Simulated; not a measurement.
# Carriers in NaH

Wanted: the gap, valleys, effective masses and constant-relaxation-time transport of NaH.

Calculated with an electronic-structure code; DFT PBEsol, scalar-relativistic, plane waves, norm-conserving pseudopotentials.

## Step 1: Starting point

Symmetry: Fm-3m, No. 225, cubic system. The conventional cell has a = 4.880 Å, b = 4.880 Å, c = 4.880 Å, α = 90.00°, β = 90.00°, γ = 90.00°. Nearest to Na lie 6 H at 2.44 Å. Nearest to H lie 6 Na at 2.44 Å. Farther neighbours are not listed.

## Step 2: A first look on a coarse mesh

A coarse mesh with broad smearing shows cheaply whether there is a gap and how far the cell is from rest. The later settings follow from it.

Contents of input.yaml:

```yaml
crystal:
  lattice:
    - [0.0, 2.44, 2.44]
    - [2.44, 0.0, 2.44]
    - [2.44, 2.44, 0.0]
  atoms:
    - { symbol: Na, position: [0.0, 0.0, 0.0] }
    - { symbol: H, position: [0.5, 0.5, 0.5] }
kpoints:
  mp_grid: { grid: [6, 6, 6] }
hamiltonian:
  xc: pbesol
  pseudopotentials: { kind: nc }
scf:
  occupations: { method: gaussian, width: 0.1 }
output:
  forces: true
  stress: true
  eigenvalues: true
```

Launch:

```bash
dft run input.yaml --threads 4 --pin off --max-ram 9216MiB --backend cpu --events-out ev --progress --plain --runs-dir out
```

Numbers of over 12 decimals in the logs are rounded to 6 here.

Log:

```text
Engine: dft, x86_64-unknown-linux-gnu
Pseudopotentials: kind: nc
Pseudopotential: Na, nc, valence charge 9, recommended cutoff 1197.300995 eV (normal), Na.nc.paw (PseudoDojo's, or run here from an input of PseudoDojo's)
Pseudopotential: H, nc, valence charge 1, recommended cutoff 979.609905 eV (normal), H.nc.paw (PseudoDojo's, or run here from an input of PseudoDojo's)
Functional definition: PBEsol
  exchange = pbesol_x
  correlation = pbesol_c
Crystal: 2 atoms, lattice volume = 29.054 Å³
Basis set: ecut = 1197.300995 eV, 2733 PW (Γ), exchange–correlation on 80×80×80 points (8 copies of the dense FFT grid, shifted against one another)
Bands: 9, of which v1, the nominal top of the filled ones, is band 5 counted from 1 (4 counted from 0)
Symmetry: 48 space group operations
Space group: Fm-3m (ITA 225), of the structure as read, at distance tolerance 3.1e-5 Å
k-points: 16 of 216
Non-local potential: Na, projectors of the file, l = 0: 2, l = 1: 2
Non-local potential: H, projectors of the file, l = 0: 2, l = 1: 1
Initial density: superposition of atomic densities (chi_scale 0.1, normalization cell, long waves kept (reshape's long-wave potential 0.00 eV rms))
Initial wavefunctions: pseudopotential atomic-orbital guess
Functional: x = pbesol(κ = 0.804, μ = 0.123457), c = pbesol(β = 0.046)
SCF iter   1: F=—  HF=-1258.015013 eV  |F-HF|=—  |Δ(HF+E_count)|=         —  Δρ=4.77e-2  dr2=7.84e-1  ethr=3.10e-3  ⟨swp⟩=5.6  Hψ=964  notcnv=0
preconditioner: auto → none  [insulator: Δε(μ)=4.488 eV  Ē_g=11.431 eV  σ=0.100 eV  W_gap=1.00  n_scr=8 (ndim 8)  ℏωp=9.7 eV  f_vac=0.000  D(μ)=0.00/eV (n_scr^D=0)  ε∞_Penn≈1.7]
SCF iter   2: F=—  HF=-1257.756007 eV  |F-HF|=—  |Δ(HF+E_count)|=   2.59e-1  Δρ=1.06e-2  dr2=4.62e-2  ethr=3.10e-3  ⟨swp⟩=2.3  Hψ=341  notcnv=0
SCF iter   3: F=—  HF=-1257.746705 eV  |F-HF|=—  |Δ(HF+E_count)|=   9.30e-3  Δρ=2.38e-3  dr2=8.66e-4  ethr=4.62e-4  ⟨swp⟩=2.2  Hψ=222  notcnv=0
SCF iter   4: F=—  HF=-1257.747505 eV  |F-HF|=—  |Δ(HF+E_count)|=   8.00e-4  Δρ=4.11e-4  dr2=2.14e-5  ethr=8.66e-6  ⟨swp⟩=2.0  Hψ=160  notcnv=0
SCF iter   5: F=—  HF=-1257.747331 eV  |F-HF|=—  |Δ(HF+E_count)|=   1.74e-4  Δρ=3.83e-5  dr2=1.22e-7  ethr=2.14e-7  ⟨swp⟩=2.1  Hψ=164  notcnv=0
SCF iter   6: F=-1257.747331 eV  HF=-1257.747331 eV  |F-HF|=6.03e-10  |Δ(HF+E_count)|=   7.50e-8  Δρ=3.41e-6  dr2=1.36e-9  ethr=1.00e-9  ⟨swp⟩=6.1  Hψ=750  notcnv=0
SCF 1 converged in 6 iterations: F = -1257.747331 eV  dr2 = 1.36e-9
SCF converged after 6 iterations
Free energy (F): -1257.747331 eV
Harris-Foulkes:  -1257.747331 eV  (|F-HF|=6.03e-10)
Internal energy: -1257.747331 eV  (E = F + TS)
E sigma→0 (E₀):  -1257.747331 eV
Fermi energy:    2.361647 eV
--- Per-component energies (eV) ---
  E_band       = -229.001436
  E_kinetic    = 770.884314
  E_local      = -1350.096829  (includes V_loc(G=0)·N_el)
  E_nonlocal   = -405.932833
  E_hartree    = 504.140081
  E_xc         = -193.122836
  E_vxc        = -252.135610  (∫ρ·V_xc dr)
  E_ewald      = -583.619228
  E_smearing   = -0.000000  (= −TS)
  E_closure    = -0.000000  (closes the sum)
  Σ components = -1257.747331   (vs F -1257.747331, Δ=0.00e0)
--- Forces (eV/Å), atoms counted from 1 ---
  atom   1  Na    -0.00000000     0.00000000    -0.00000000
  atom   2  H      0.00000000    -0.00000000    -0.00000000
  max |Σ_I F_I| component: 1.28e-30 eV/Å
--- Stress (GPa, compression-positive) ---
       -1.167486       0.000000       0.000000
        0.000000      -1.167486       0.000000
       -0.000000      -0.000000      -1.167486
  P = ⅓ Tr σ = -1.1675 GPa (-11.675 kbar)
--- Band table (eV; the first three rows and the last of 16) ---
  k-point 0: bands = ["-49.4255", "-21.4872", "-21.4872", "-21.4872", "-3.0115", "10.7799", "15.8414", "15.8414", "15.8414"]
  k-point 1: bands = ["-49.4240", "-21.5091", "-21.4898", "-21.4898", "-2.5467", "9.2375", "12.5940", "14.7477", "14.7477"]
  k-point 2: bands = ["-49.4210", "-21.5522", "-21.4951", "-21.4951", "-1.2982", "5.9740", "11.3493", "13.9470", "13.9470"]
  k-point 15: bands = ["-49.4175", "-21.5525", "-21.5286", "-21.5180", "0.5749", "5.5848", "7.4396", "9.0236", "15.1765"]
```

Elapsed: 2.7 s, on 4 threads of AMD EPYC (Zen 3), shared host; peak memory 0.28 GiB.

A gap read on the k-mesh alone can miss the band edges.

This step gave:

| Property | Result |
| --- | --- |
| free energy | -1257.7473 eV |
| pressure | -1.167 GPa |
| energy per atom | -628.8737 eV |
| volume per atom | 14.53 Å³/atom |
| VBM k | 0.1667, -0.5, -0.3333 |
| CBM k | 0, 0, -0.5 |
| gap on the ground-state mesh | 3.570 eV |
| direct gap on the ground-state mesh | 4.410 eV |

The cell starts stretched (-1.2 GPa), and the mesh shows a gap of 3.57 eV.

## Step 3: Relaxation

Band edges move by tens of meV for each per cent of volume, so cell and ions are relaxed before anything is read from the bands.

input.yaml, the sections that differ from step 2:

```yaml
kpoints:
  mp_grid: { grid: [8, 8, 8] }
scf:
  occupations: { method: gaussian, width: 0.02 }
relax:
  adjacent_minimum: "off"
  f_tol: 0.005
  max_steps: 80
  cell: { stress_tol: 0.05 }
# crystal, hamiltonian, output: as in step 2
```

Log:

```text
[...]
Crystal: 2 atoms, lattice volume = 29.054 Å³
Basis set: ecut = 1197.300995 eV, 2733 PW (Γ), exchange–correlation on 80×80×80 points (8 copies of the dense FFT grid, shifted against one another)
Bands: 9, of which v1, the nominal top of the filled ones, is band 5 counted from 1 (4 counted from 0)
Symmetry: 48 space group operations
[...]
k-points: 29 of 512
[...]
SCF iter   1: F=—  HF=-1258.014986 eV  |F-HF|=—  |Δ(HF+E_count)|=         —  Δρ=4.77e-2  dr2=7.84e-1  ethr=3.10e-3  ⟨swp⟩=4.9  Hψ=1813  notcnv=0
[...]
SCF iter   6: F=-1257.747313 eV  HF=-1257.747313 eV  |F-HF|=4.39e-10  |Δ(HF+E_count)|=   8.29e-8  Δρ=3.04e-6  dr2=1.20e-9  ethr=1.00e-9  ⟨swp⟩=5.6  Hψ=1299  notcnv=0
SCF 1 converged in 6 iterations: F = -1257.747313 eV  dr2 = 1.20e-9
relax step   1: F+E_penalty+E_count = -1257.74731318 eV  Δ(F+E_penalty+E_count) = +0.000e0 eV  max|allowed force component| = 8.464e-31 eV/Å  Δτ_max = 0.0000 Å  P = -1.167 GPa  Ω = 29.054 Å³  (6 SCF iters, dr2 threshold 1.00e-7 eV, accepted)
Crystal: 2 atoms, lattice volume = 27.792 Å³
Basis set: ecut = 1197.300995 eV, 2685 PW (Γ), exchange–correlation on 80×80×80 points (8 copies of the dense FFT grid, shifted against one another)
[...]
iter 1 solved again at ethr=1.98e-5 eV; its pass at ethr=3.10e-3 eV (dr2=1.98e-3 eV) is discarded
[...]
SCF iter   4: F=-1257.752960 eV  HF=-1257.752960 eV  |F-HF|=1.49e-8  |Δ(HF+E_count)|=   1.17e-6  Δρ=1.38e-5  dr2=2.05e-8  ethr=2.00e-9  ⟨swp⟩=6.9  Hψ=1427  notcnv=0
SCF 2 converged in 4 iterations: F = -1257.752960 eV  dr2 = 2.05e-8
relax step   2: F+E_penalty+E_count = -1257.75295988 eV  Δ(F+E_penalty+E_count) = -5.647e-3 eV  max|allowed force component| = 1.931e-31 eV/Å  Δτ_max = 0.0000 Å  P = -0.227 GPa  Ω = 27.792 Å³  energy of the carried Pulay correction = +2.524e-5 eV  (4 SCF iters, dr2 threshold 2.00e-7 eV, accepted)
Crystal: 2 atoms, lattice volume = 27.503 Å³
Basis set: ecut = 1197.300995 eV, 2637 PW (Γ), exchange–correlation on 80×80×80 points (8 copies of the dense FFT grid, shifted against one another)
[...]
SCF iter   3: F=-1257.753156 eV  HF=-1257.753156 eV  |F-HF|=7.20e-8  |Δ(HF+E_count)|=   1.89e-6  Δρ=2.82e-5  dr2=1.05e-7  ethr=1.29e-9  ⟨swp⟩=4.6  Hψ=1263  notcnv=0
SCF 3 converged in 3 iterations: F = -1257.753156 eV  dr2 = 1.05e-7
relax step   3: F+E_penalty+E_count = -1257.75315596 eV  Δ(F+E_penalty+E_count) = -1.961e-4 eV  max|allowed force component| = 5.423e-31 eV/Å  Δτ_max = 0.0000 Å  P = +0.018 GPa  Ω = 27.503 Å³  energy of the carried Pulay correction = +3.117e-5 eV  (3 SCF iters, dr2 threshold 1.29e-7 eV, accepted)
[...]
SCF iter   5: F=-1257.753109 eV  HF=-1257.753109 eV  |F-HF|=2.27e-13  |Δ(HF+E_count)|=  5.46e-12  Δρ=1.39e-7  dr2=6.01e-13  ethr=1.00e-12  ⟨swp⟩=5.0  Hψ=897  notcnv=0
SCF 4 converged in 5 iterations: F = -1257.753109 eV  dr2 = 6.01e-13
relax step   4: F+E_penalty+E_count = -1257.75310885 eV  Δ(F+E_penalty+E_count) = +4.711e-5 eV  max|allowed force component| = 4.026e-31 eV/Å  Δτ_max = 0.0000 Å  P = +0.023 GPa  Ω = 27.503 Å³  stress off target by 2.25e-2 GPa  SCF on the basis re-selected at this cell (its energy is not comparable with the rows above)  (5 SCF iters)
basis re-selected at this cell: Δ(F+E_penalty+E_count) = +4.711e-5 eV, ΔP = +0.004 GPa vs the last step (what re-selecting the basis moved, of the pressure what is left beyond the Pulay correction that the steps carried, after the strain that the cell walked since its last selection, with what the two solves' SCF thresholds leave and, on support functions, any second-order correction that the steps lacked; it is no m [...]
SCF converged after 5 iterations
Free energy (F): -1257.753109 eV
[...]
Internal energy: -1257.753109 eV  (E = F + TS)
E sigma→0 (E₀):  -1257.753109 eV
Fermi energy:    2.699441 eV
[...]
--- Stress (GPa, compression-positive) ---
        0.022505       0.000000       0.000000
        0.000000       0.022505       0.000000
        0.000000       0.000000       0.022505
  P = ⅓ Tr σ = 0.0225 GPa (0.225 kbar)
--- Band table (eV; the first three rows and the last of 29) ---
[...]
--- Relaxed structure (3 steps of the walk, 3 accepted, 1 SCFs on fresh bases) ---
  F+E_penalty+E_count = -1257.75310885 eV   max|allowed force component| = 4.026e-31 eV/Å   (the final SCF, on the basis selected at the relaxed cell)
  cell:  # Å, volume = 27.5035 Å³
    - [0, 2.395810, 2.395810]
    - [2.395810, 0, 2.395810]
    - [2.395810, 2.395810, 0]
  atoms:
    - { symbol: Na, position: [0, 0, 0] }
    - { symbol: H, position: [0.5, 0.5, 0.5] }
```

Wall time 11 s (4 threads); peak memory 0.34 GiB; 19 s of CPU time.

Step by step:

```
step  energy less that of the first step (eV)  largest force component (eV/Å)  pressure (GPa)  volume (Å³)
   1                                   0.0000                          0.0000           -1.17        29.05
   2                                  -0.0056                          0.0000           -0.23        27.79
   3                                  -0.0058                          0.0000            0.02        27.50
  4*                                  -0.0058                          0.0000            0.02        27.50
```

Relaxation steps marked * repeat the geometry before them on a plane-wave basis chosen anew for their cell, so energy and pressure can jump there.

The run keeps the 48 symmetry operations that it works with, so distortions that break them were not tested.

| conventional cell, symmetrised | before | after | change |
| --- | --- | --- | --- |
| a (Å) | 4.880 | 4.792 | -1.8 % |
| b (Å) | 4.880 | 4.792 | -1.8 % |
| c (Å) | 4.880 | 4.792 | -1.8 % |
| volume (Å³/atom) | 14.53 | 13.75 | -5.3 % |

The relaxed structure:

```xyz
2
Lattice="0.0000 2.3958 2.3958 2.3958 0.0000 2.3958 2.3958 2.3958 0.0000" Properties=species:S:1:pos:R:3 pbc="T T T"
Na    0.0000    0.0000    0.0000
H     2.3958    2.3958    2.3958
```

Numbers from this step:

| Quantity | Value |
| --- | --- |
| free energy | -1257.7531 eV |
| pressure | 0.02250 GPa |
| energy per atom | -628.8766 eV |
| volume per atom | 13.75 Å³/atom |
| VBM k | 0.25, -0.5, -0.25 |
| gap on the ground-state mesh | 3.609 eV |
| direct gap on the ground-state mesh | 4.524 eV |

The relaxation ends with a pressure of 0.02 GPa.

## Step 4: Tighter thresholds

The runs that follow take small differences, which need a base closer to rest than an ordinary relaxation gives.

input.yaml, the sections that differ from step 3:

```yaml
crystal:
  lattice:
    - [0.0, 2.3958103795, 2.3958103795]
    - [2.3958103795, 0.0, 2.3958103795]
    - [2.3958103795, 2.3958103795, 0.0]
  atoms:
    - { symbol: Na, position: [0.0, 0.0, 0.0] }
    - { symbol: H, position: [0.5, 0.5, 0.5] }
scf:
  occupations: { method: fixed }
relax:
  adjacent_minimum: "off"
  f_tol: 0.001
  max_steps: 60
  cell: { stress_tol: 0.01 }
# kpoints, hamiltonian, output: as in step 3
```

Log:

```text
[...]
Crystal: 2 atoms, lattice volume = 27.503 Å³
Basis set: ecut = 1197.300995 eV, 2637 PW (Γ), exchange–correlation on 80×80×80 points (8 copies of the dense FFT grid, shifted against one another)
Bands: 9, of which v1, the nominal top of the filled ones, is band 5 counted from 1 (4 counted from 0)
Symmetry: 48 space group operations
[...]
k-points: 29 of 512
[...]
0.000000       0.000000       0.002702
  P = ⅓ Tr σ = 0.0027 GPa (0.027 kbar)
--- Band table (eV; the first three rows and the last of 29) ---
[...]
--- Relaxed structure (2 steps of the walk, 2 accepted, 1 SCFs on fresh bases) ---
[...]
cell:  # Å, volume = 27.5261 Å³
    - [0, 2.396466, 2.396466]
    - [2.396466, 0, 2.396466]
    - [2.396466, 2.396466, 0]
  atoms:
    - { symbol: Na, position: [0, 0, 0] }
    - { symbol: H, position: [0.5, 0.5, 0.5] }
[key lines of the parts left out:]
SCF converged after 5 iterations
Free energy (F): -1257.753111 eV
Fermi energy:    0.890435 eV
```

Wall time 8.6 s (4 threads); peak memory 0.33 GiB; 14 s of CPU time.

Little changed from the start: no atom moved by 0.005 Å and no cell edge by 0.1 %.

Numbers from this step:

* pressure: 0.002702 GPa
* volume per atom: 13.76 Å³/atom
* gap on the ground-state mesh: 3.608 eV
* direct gap on the ground-state mesh: 4.522 eV

## Step 5: Bands over the whole zone

Transport needs the bands over the whole zone. They are solved at fixed density on 18×18×18 points, with empty bands.

Contents of input.yaml:

```yaml
crystal:
  lattice:
    - [0.0, 2.3964664986, 2.3964664986]
    - [2.3964664986, 0.0, 2.3964664986]
    - [2.3964664986, 2.3964664986, 0.0]
  atoms:
    - { symbol: Na, position: [0.0, 0.0, 0.0] }
    - { symbol: H, position: [0.5, 0.5, 0.5] }
kpoints:
  mp_grid: { grid: [8, 8, 8] }
  band_path:
    path:
      - [[0.0, 0.0, 0.0], [0.5, 0.0, 0.5], [0.625, 0.25, 0.625]]
      - [[0.375, 0.375, 0.75], [0.0, 0.0, 0.0], [0.5, 0.5, 0.5], [0.5, 0.25, 0.75], [0.5, 0.0, 0.5]]
    npoints: 8
hamiltonian:
  xc: pbesol
  pseudopotentials: { kind: nc }
scf:
  occupations: { method: gaussian, width: 0.01 }
  n_extra_bands: 8
output:
  eigenvalues: true
  boltztrap: { nscf_kmesh: [18, 18, 18] }
checkpoint:
  read: start.run
  write: ck
  compress: false
  write_wavefunctions: false
  write_every: 100000
```

Log:

```text
Warning: checkpoint.read: basis.xc_grid differs: saved 2, current 1 (points along each axis for each point of the dense box; where the key is left out runs that use forces, runs that use the stress, dielectric runs by a finite field, finite-displacement phonons, runs of phonons.displacement_patterns under a GGA or a meta-GGA, phonons by method: dfpt, dielectric runs by the response, runs on support functions, runs on [...]
[...]
Crystal: 2 atoms, lattice volume = 27.526 Å³
Basis set: ecut = 1197.300995 eV, 2637 PW (Γ)
Bands: 13, of which v1, the nominal top of the filled ones, is band 5 counted from 1 (4 counted from 0)
Symmetry: 48 space group operations
[...]
k-points: 29 of 512
[...]
SCF iter   2: F=-1257.753285 eV  HF=-1257.753285 eV  |F-HF|=1.23e-11  |Δ(HF+E_count)|=   3.42e-8  Δρ=1.69e-6  dr2=3.73e-11  ethr=3.03e-12  ⟨swp⟩=3.7  Hψ=1052  notcnv=0
SCF 1 converged in 2 iterations: F = -1257.753285 eV  dr2 = 3.73e-11
NSCF: frozen V_eff on 50 k-points
[...]
SCF converged after 2 iterations
Free energy (F): -1257.753285 eV
[...]
Internal energy: -1257.753285 eV  (E = F + TS)
E sigma→0 (E₀):  -1257.753285 eV
Fermi energy:    2.694548 eV
[...]
--- Band table (eV; the first three rows and the last of 29) ---
  k-point 0: bands = [... 1 lower, -21.1272, -21.1272, -21.1272, -2.8956, 11.5236, 16.5122, 16.5122, 16.5122, ... 4 higher]
  k-point 1: bands = [... 1 lower, -21.1427, -21.1290, -21.1290, -2.6198, 10.5766, 13.8660, 15.7187, 15.7187, ... 4 higher]
  k-point 2: bands = [... 1 lower, -21.1797, -21.1334, -21.1334, -1.8343, 8.1195, 12.4269, 14.9253, 14.9253, ... 4 higher]
  k-point 28: bands = [... 1 lower, -21.1911, -21.1911, -21.1646, 0.8904, 6.7584, 6.7584, 9.2707, 17.4399, ... 4 higher]
```

Wall time 11 s (4 threads); peak memory 0.41 GiB.

Numbers from this step:

| Quantity | Value |
| --- | --- |
| free energy | -1257.7533 eV |

Electronic bands along the path, in eV, zero at the Fermi level of the run; v1 is the highest filled band, c1 the lowest empty one:

```csv
point,v1,c1,c2,c3
Γ,-5.59,8.83,13.82,13.82
halfway,-4.21,5.71,9.70,10.15
X,-1.99,2.65,8.08,8.84
halfway,-1.95,2.83,6.22,8.99
U,-1.93,3.35,4.44,9.45
jump to K,-1.93,3.35,4.44,9.45
halfway,-4.04,5.19,7.14,12.29
Γ,-5.59,8.83,13.82,13.82
halfway,-4.53,5.42,9.73,12.23
L,-2.72,1.80,8.99,11.60
halfway,-2.32,2.59,5.92,9.22
W,-1.80,4.06,4.06,6.58
halfway,-1.90,3.00,5.86,7.34
X,-1.99,2.65,8.08,8.84
```

The electronic bands as a text plot (rows in eV, shown from -5.6 to 6.6 only):

```
    6.3 |              +         ++                       +   +
    5.8 |     ++        +     ++                      +      +
    5.3 |                       +           +          +
    4.8 |       ++       +  ++                          +   +
    4.3 |                 +   ++             ++          +++
    3.8 |         +        +++                           + +
    3.3 |                ++                             +   +
    2.8 |          ++++++                      +      ++     ++++
    2.3 |                                       +    +
    1.8 |                                        ++++
    1.3 |
    0.7 |
    0.2 |
   -0.3 |
   -0.8 |
   -1.3 |
   -1.8 |            ******                             *********
   -2.3 |          **      *                         ***
   -2.8 |         *         **                  *****
   -3.3 |       **            **               *
   -3.8 |                       *            **
   -4.3 |     **                            *
   -4.8 |    *                   **        *
   -5.3 |****                      ********
         Γ           X  U|K            Γ         L        W     X
```

On this path the gap is indirect, 3.61 eV, with the valence top at W and the conduction bottom at L. The least direct gap is 4.52 eV.

(Part 1 of 2 ends here.)

[Launcher and loader lines and one remark on files are left out of these logs.]

[Logs are printed without paths, hosts, clocks, repeated set-up lines and the standing remarks that a program may print on its own settings, such as how far it seeks lower states.]

[Hosts, paths, dates, database ids (printed as entryN), source tags and the programs' standing remarks are cut or masked in the printed files.]
